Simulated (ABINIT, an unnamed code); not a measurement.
# CsAsF6 (R-3): one GW calculation in two programs, part 2 of 3

Aim: repeat a many-body step on CsAsF6 (R-3) in a second program.

ABINIT 10.8.3 and the unnamed code; PBEsol and many-body steps on it, plane waves. Known limits of the many-body steps: not at the basis limit; no spin-orbit coupling; coarse k mesh.

So far. Step 3 (Screening, 2×2×2 mesh, 201 bands, screening to 141.5 eV): Local fields lower ε∞ by 12 %. On a Γ-centred mesh this coarse the value itself is usually too large, while a short band sum pulls it down. Step 4 (ABINIT, norm-conserving, Godby-Needs plasmon pole): The gap on the mesh goes from 5.68 eV to 10.35 eV, a correction of +4.67 eV.

## (6) ABINIT, norm-conserving, contour deformation

This step: G0W0 on PBEsol, plane waves, norm-conserving pseudopotentials.

Contents of run.abi:

```
acell 3*1.0 Angstrom
rprim 
  3.855859826403 2.226181708716 2.622049894613
  -3.855859826403 2.226181708716 2.622049894613
  -0.000000000000 -4.452363417478 2.622049894574
ntypat 3
znucl 55 33 9
natom 8
typat 1 2 3 3 3 3 3 3
xred 
  0.500000000000 0.500000000000 0.500000000000
  -0.000000000000 -0.000000000000 -0.000000000000
  0.189597360000 0.275478300000 0.922344570000
  0.275478300000 0.922344570000 0.189597360000
  0.077655430000 0.810402640000 0.724521700000
  0.724521700000 0.077655430000 0.810402640000
  0.810402640000 0.724521700000 0.077655430000
  0.922344570000 0.189597360000 0.275478300000
pp_dirpath "pseudos"
pseudos "Cs.upf, As.upf, F.upf"
ecut 44
ngkpt 2 2 2
nshiftk 1
shiftk 0 0 0
kptopt 1
chksymbreak 0
istwfk *1
occopt 1
irdwfk 1
optdriver 4
nband 201
gwcalctyp 2
ecutsigx 44
symsigma 1
nkptgw 1
kptgw 
  0.0000000000 0.0000000000 0.0000000000
bdgw 
  35 39
ecuteps 5.2
irdscr 1
indata_prefix "in"
outdata_prefix "out"
tmpdata_prefix "tmp"
```

The run is started by

```console
> OMP_NUM_THREADS=1 mpirun -n 8 abinit run.abi > log
```

Numbers of over 12 decimals in the logs are rounded to 6 here.

Log:

```text
.Version 10.8.3 of ABINIT. v10.8.2 released Aug 2026.

 Symmetries : space group R-3 (#148); Bravais hR (rhombohedral)
[... echo of the input left out ...]
== DATASET  1 ==================================================================
-   mpi_nproc: 8, omp_nthreads: 1 (-1 if OMP is not activated)

--- !DatasetInfo
iteration_state: {dtset: 1, }
dimensions: {natom: 8, nkpt: 4, mband: 201, nsppol: 1, nspinor: 1, nspden: 1, mpw: 12752, }
cutoff_energies: {ecut:  44.0, pawecutdg:  -1.0, }
electrons: {nelect:   7.40000000E+01, charge:   0.00000000E+00, occopt:   1.00000000E+00, tsmear:   1.00000000E-02, }

 SIGMA: Calculation of the GW corrections

 Based on a program developped by R.W. Godby, V. Olevano, G. Onida, and L. Reining.
 Incorporated in ABINIT by V. Olevano, G.-M. Rignanese, and M. Torrent.
.Using double precision arithmetic ; gwpc =  8

[... cell and pseudopotentials left out ...]
--------------------------------------------------------------------------------

 ==== K-mesh for the wavefunctions ====
 Number of points in the irreducible wedge :     4
[... list of points left out ...]
 Together with  6 symmetry operations and time-reversal symmetry
 yields     8 points in the full Brillouin Zone.

 ==== Q-mesh for screening function ====
 Number of points in the irreducible wedge :     4
[... list of points left out ...]
 Together with  6 symmetry operations and time-reversal symmetry
 yields     8 points in the full Brillouin Zone.

 vcoul_init : cutoff-mode = AUXILIARY_FUNCTION
 q-points for optical limit:   1
     1)      0.000010    0.000020    0.000030
 setmesh: FFT mesh size selected  =    60x   60x   60
          total number of points  =       216000

 Number of electrons calculated from density =   74.0000; Expected =   74.0000
[...]
number of symmetry operations                       6
 number of k-points in BZ                            8
 number of q-points in BZ                            8
 number of frequencies for dSigma/dE                 9
 frequency step for dSigma/dE [eV]                0.25
 number of omega for Sigma on real axis              0
 max omega for Sigma on real axis  [eV]           0.00
 zcut for avoiding poles [eV]                     0.10

 EPSILON^-1 parameters (SCR file):
 dimension of the eps^-1 matrix on file            497
 dimension of the eps^-1 matrix used               497
 number of plane-waves for wavefunctions         12717
 number of bands                                   201
 number of q-points in IBZ                           4
 number of frequencies                              24
 number of real frequencies                         16
 number of imag frequencies                          8

 matrix elements of self-energy operator (all in [eV])

 Perturbative Calculation

--- !SelfEnergy_ee
iteration_state: {dtset: 1, }
kpoint     : [   0.000,    0.000,    0.000, ]
spin       : 1
KS_gap     :    5.678
QP_gap     :   10.281
Delta_QP_KS:    4.603
data: !SigmaeeData |
     Band     E0 <VxcDFT>   SigX SigC(E0)      Z dSigC/dE  Sig(E)    E-E0       E
       35  -1.889 -22.522 -30.392   5.226   0.796  -0.256 -24.627  -2.105  -3.993
       35   0.000   0.000   0.000   0.000   0.000   0.000   0.000   0.000   0.000
       36  -1.889 -22.522 -30.392   5.226   0.796  -0.256 -24.627  -2.105  -3.993
[...]
39   8.175 -11.625  -6.779  -2.633   0.875  -0.143  -9.689   1.936  10.111
       39   0.000   0.000   0.000  -0.002   0.000   0.000  -0.001  -0.001  -0.001

== END DATASET(S) ==============================================================
================================================================================

 -outvars: echo values of variables after computation  --------
           etotal      0.0000000000E+00
            nband         201
             nkpt           4
          spgroup         148
 [... the other variables as echoed above ...]

 Calculation completed.
```

Numbers from this step:

```yaml
g0w0_gap_on_the_points_computed: 10.28 eV
starting_gap_on_the_mesh: 5.678 eV
k_of_the_valence_top: 0, 0, 0
k_of_the_conduction_bottom: 0, 0, 0
z_at_the_valence_top: 0.797
z_at_the_conduction_bottom: 0.858
least_direct_g0w0_gap_on_the_computed_points: 10.28 eV
```

Against G0W0 in ABINIT (2×2×2 mesh, 201 bands, screening to 141.5 eV, Godby-Needs plasmon pole), the gap moves by −0.070 eV.

## (7) the unnamed code, norm-conserving, Godby-Needs plasmon pole

This step: unnamed code; G0W0 on PBEsol, plane waves, norm-conserving pseudopotentials.

G0W0 replaces the xc potential by the self-energy, built once from these orbitals. Only a window of levels is corrected, while the sums run over the empty bands that the input names.

Contents of input.yaml:

```yaml
crystal:
  lattice:
    - [3.8558598264, 2.2261817087, 2.6220498946]
    - [-3.8558598264, 2.2261817087, 2.6220498946]
    - [0.0, -4.4523634175, 2.6220498946]
  atoms:
    - { symbol: Cs, position: [0.5, 0.5, 0.5] }
    - { symbol: As, position: [0.0, 0.0, 0.0] }
    - { symbol: F, position: [0.18959736, 0.2754783, 0.92234457] }
    - { symbol: F, position: [0.2754783, 0.92234457, 0.18959736] }
    - { symbol: F, position: [0.07765543, 0.81040264, 0.7245217] }
    - { symbol: F, position: [0.7245217, 0.07765543, 0.81040264] }
    - { symbol: F, position: [0.81040264, 0.7245217, 0.07765543] }
    - { symbol: F, position: [0.92234457, 0.18959736, 0.2754783] }
kpoints:
  mp_grid: { grid: [2, 2, 2] }
hamiltonian:
  xc: pbesol
  pseudopotentials: { kind: nc, accuracy: stringent }
scf:
  occupations: { method: fixed }
gw:
  n_empty_bands: 164
  ecut_chi: 141.5
  qp_bands: [v2, c2]
  qp_kpoints: [[0.0, 0.0, 0.0]]
  screening: { model: godby_needs }
  pair_densities: pseudo
  plasmon_pole_fit_frequency: 27.4876
basis:
  ecutwfc: 1197.3
```

The run is started by

```console
> dft run input.yaml --threads 8 --pin off --max-ram 18432MiB --backend cpu --events-out ev --progress --plain --runs-dir out
```

Log:

```text
Warning: basis.ecutwfc = 1197.3 eV is below the records' recommended 1414.992085 eV, and the density's cutoff is lower with it unless basis.ecutrho_ratio is high enough to keep the records' density cutoff: compare with a run at a higher cutoff
Warning: basis.ecutrho_ratio 4 (ecutrho = 4789.2 eV, dense FFT grid 60×60×60): the grid does not resolve the core-correction charge of As (measure 0.21 e/Å^2.5); warned from 0.08. The energy and each atom's force then go with where the atoms sit on the grid: [figures from the program's tests cut] If this deck is also warned that a cutoff or its ratio is below what is recommended, mend that before anything below. First try basis.xc_grid, which is 1 on this run (the dense grid itself), where it is not refused (2, then 3). Above 1 the core-correction charge is laid on the exchange–correlation grid, and this warning is never given, whether or not the level is enough: [rest of the remark cut]
Engine: dft, aarch64-unknown-linux-gnu
Pseudopotentials: kind: nc
Pseudopotential: Cs, nc, valence charge 9, recommended cutoff 680.284656 eV (normal), Cs.nc.paw (PseudoDojo's, or run here from an input of PseudoDojo's; its table is named by hamiltonian.pseudopotentials.accuracy)
Pseudopotential: As, nc, valence charge 23, recommended cutoff 1414.992085 eV (normal), As.nc.paw (PseudoDojo's, or run here from an input of PseudoDojo's; its table is named by hamiltonian.pseudopotentials.accuracy)
Pseudopotential: F, nc, valence charge 7, recommended cutoff 1142.878222 eV (normal), F.nc.paw (PseudoDojo's, or run here from an input of PseudoDojo's; its table is named by hamiltonian.pseudopotentials.accuracy)
Functional definition: PBEsol
  exchange = pbesol_x
  correlation = pbesol_c
Crystal: 8 atoms, lattice volume = 135.044 Å³
Basis set: ecut = 1197.3 eV, 12717 PW (Γ)
Bands: 45, of which v1, the nominal top of the filled ones, is band 37 counted from 1 (36 counted from 0)
Symmetry: 6 space group operations
Space group: R-3 (ITA 148), of the structure as read, at distance tolerance 5.1e-5 Å
k-points: 4 of 8
Non-local potential: Cs, projectors of the file, l = 0: 2, l = 1: 2, l = 2: 2, l = 3: 2
Non-local potential: As, projectors of the file, l = 0: 2, l = 1: 2, l = 2: 2
Non-local potential: F, projectors of the file, l = 0: 2, l = 1: 2, l = 2: 1
Initial density: superposition of atomic densities (chi_scale 0.1, normalization cell, long waves kept (reshape's long-wave potential 0.01 eV rms))
Initial wavefunctions: pseudopotential atomic-orbital guess
Functional: x = pbesol(κ = 0.804, μ = 0.123457), c = pbesol(β = 0.046)
SCF iter   1: F=—  HF=-12959.520159 eV  |F-HF|=—  |Δ(HF+E_count)|=         —  Δρ=1.31e-1  dr2=1.37e1  ethr=3.10e-3  ⟨swp⟩=5.2  Hψ=817  notcnv=0  defer=20
preconditioner: auto → Resta (q_TF=auto, 2.468 Å⁻¹)  ε∞=3.3  [insulator: Δε(μ)=4.203 eV  Ē_g=15.823 eV  n_scr=26 (ndim 8)  ℏωp=23.9 eV  f_vac=0.170  ε∞_Penn≈3.3]
SCF iter   2: F=—  HF=-12954.453653 eV  |F-HF|=—  |Δ(HF+E_count)|=    5.07e0  Δρ=4.23e-2  dr2=1.87e0  ethr=3.10e-3  ⟨swp⟩=3.5  Hψ=398  notcnv=0  defer=16
SCF iter   3: F=—  HF=-12953.669970 eV  |F-HF|=—  |Δ(HF+E_count)|=   7.84e-1  Δρ=1.55e-2  dr2=4.27e-1  ethr=2.53e-3  ⟨swp⟩=2.8  Hψ=355  notcnv=0  defer=19
SCF iter   4: F=—  HF=-12953.481445 eV  |F-HF|=—  |Δ(HF+E_count)|=   1.89e-1  Δρ=4.31e-3  dr2=3.93e-2  ethr=5.77e-4  ⟨swp⟩=3.2  Hψ=324  notcnv=0  defer=21
SCF iter   5: F=—  HF=-12953.475987 eV  |F-HF|=—  |Δ(HF+E_count)|=   5.46e-3  Δρ=1.45e-3  dr2=2.95e-3  ethr=5.31e-5  ⟨swp⟩=3.2  Hψ=288  notcnv=0  defer=23
SCF iter   6: F=—  HF=-12953.477391 eV  |F-HF|=—  |Δ(HF+E_count)|=   1.40e-3  Δρ=2.30e-4  dr2=6.26e-5  ethr=3.99e-6  ⟨swp⟩=2.0  Hψ=277  notcnv=0  defer=23
SCF iter   7: F=—  HF=-12953.477510 eV  |F-HF|=—  |Δ(HF+E_count)|=   1.19e-4  Δρ=6.67e-5  dr2=3.33e-6  ethr=8.46e-8  ⟨swp⟩=2.0  Hψ=294  notcnv=0  defer=23
SCF iter   8: F=—  HF=-12953.477515 eV  |F-HF|=—  |Δ(HF+E_count)|=   4.94e-6  Δρ=1.21e-5  dr2=1.02e-7  ethr=1.35e-10  ⟨swp⟩=14.5  Hψ=1125  notcnv=0
SCF iter   9: F=-12953.477515 eV  HF=-12953.477515 eV  |F-HF|=1.47e-8  |Δ(HF+E_count)|=   1.27e-7  Δρ=2.32e-6  dr2=6.72e-9  ethr=1.35e-10  ⟨swp⟩=3.5  Hψ=442  notcnv=0
SCF 1 converged in 9 iterations: F = -12953.477515 eV  dr2 = 6.72e-9
NSCF: frozen V_eff on 4 k-points
G₀W₀ screening: q 1/4
[... further progress lines ...]
NSCF: frozen V_eff on 1 k-points
NSCF: frozen V_eff on 1 k-points
SCF converged after 9 iterations
Free energy (F): -12953.477515 eV
Harris-Foulkes:  -12953.477515 eV  (|F-HF|=1.47e-8)
Internal energy: -12953.477515 eV  (E = F + TS)
E sigma→0 (E₀):  -12953.477515 eV
Fermi energy:    0.634839 eV
--- Per-component energies (eV) ---
  E_band       = -1813.503580
  E_kinetic    = 6493.700456
  E_local      = -17628.108889  (includes V_loc(G=0)·N_el)
  E_nonlocal   = -2416.702046
  E_hartree    = 6868.708048
  E_xc         = -1819.386050
  E_vxc        = -1999.813750  (∫ρ·V_xc dr)
  E_ewald      = -4451.689034
  E_smearing   = -0.000000  (= −TS)
  E_closure    = 0.000000  (closes the sum)
  Σ components = -12953.477515   (vs F -12953.477515, Δ=0.00e0)
--- Band table (eV) ---
  k-point 0: bands = [... 33 lower, 0.0216, 0.3821, 0.3821, 0.6348, 6.3126, 10.4456, 11.0318, 11.0318, ... 4 higher]
  k-point 1: bands = [... 33 lower, -0.0080, 0.4907, 0.5513, 0.6169, 6.9864, 10.2058, 10.6016, 11.5885, ... 4 higher]
  k-point 2: bands = [... 33 lower, -0.0044, 0.4291, 0.5360, 0.5609, 6.9599, 10.8640, 11.4312, 11.6573, ... 4 higher]
  k-point 3: bands = [... 33 lower, -0.0287, 0.4623, 0.5456, 0.5456, 7.1042, 11.0831, 11.0831, 11.1692, ... 4 higher]
--- G₀W₀: ω_p = 27.4876 eV, 8 q-points, 164 empty bands' worth ---
  eigenvalues of the whole cell's RPA ε∞ on this k-mesh (on a slab, of 1 + 4πα/V) = 1.9923, 1.9923, 2.0232; static W/v taken at q = 0 is 0.499472
  GN-PPA: 648848/2087209 pairs with Re ω̃² < 0 across q-mesh
    ik  band        ε_KS         Σx   Σc(E_QP)       V_xc       Z   E_QP_lin       E_QP  E_QP is
     0    36      0.3821   -30.8131     5.9158   -22.5219  0.8126    -2.0221    -1.9933  root
     0    37      0.6348   -31.2966     5.9934   -22.9691  0.8121    -1.7365    -1.6994  root
     0    38      6.3126   -13.3845    -2.4945   -18.3267  0.8621     8.7754     8.7603  root
     0    39     10.4456    -6.7831    -2.9824   -11.6252  0.8854    12.3265    12.3053  root
```

Wall time 12 s (8 threads); peak memory 1.6 GiB; 84 s of CPU time.

This step gave:

- G0W0 gap on the points computed: 10.46 eV
- starting gap on the mesh: 5.678 eV
- Z at the valence top: 0.8121
- Z at the conduction bottom: 0.8621
- k of the valence top: 0, 0, 0
- k of the conduction bottom: 0, 0, 0
- gap by the linearised equation: 10.51 eV

Against G0W0 in ABINIT (2×2×2 mesh, 201 bands, screening to 141.5 eV, Godby-Needs plasmon pole), the gap moves by +0.110 eV.

(Continued in part 3 of 3.)

[Paths, hosts, dates, memory and timing lines, banners, echoed tables and standing remarks are left out of the program output.]

[Logs are printed without paths, hosts, clocks, repeated set-up lines and the standing remarks that a program may print on its own settings, such as how far it seeks lower states.]

[Runs of the session that timed out or met a known fault of the program may be left out.]

[Hosts, paths, dates, database ids (printed as entryN), source tags and the programs' standing remarks are cut or masked in the printed files.]

[G0W0 gaps are taken among the corrected bands and points alone; a level outside them can change the order at an edge.]

[Where the unnamed code stands beside ABINIT at settings called matched, ABINIT's density can come from a denser mesh and the files from another edition; pairs whose starting gaps differed by over 0.03 eV were left out, so agreement reads better than it is.]
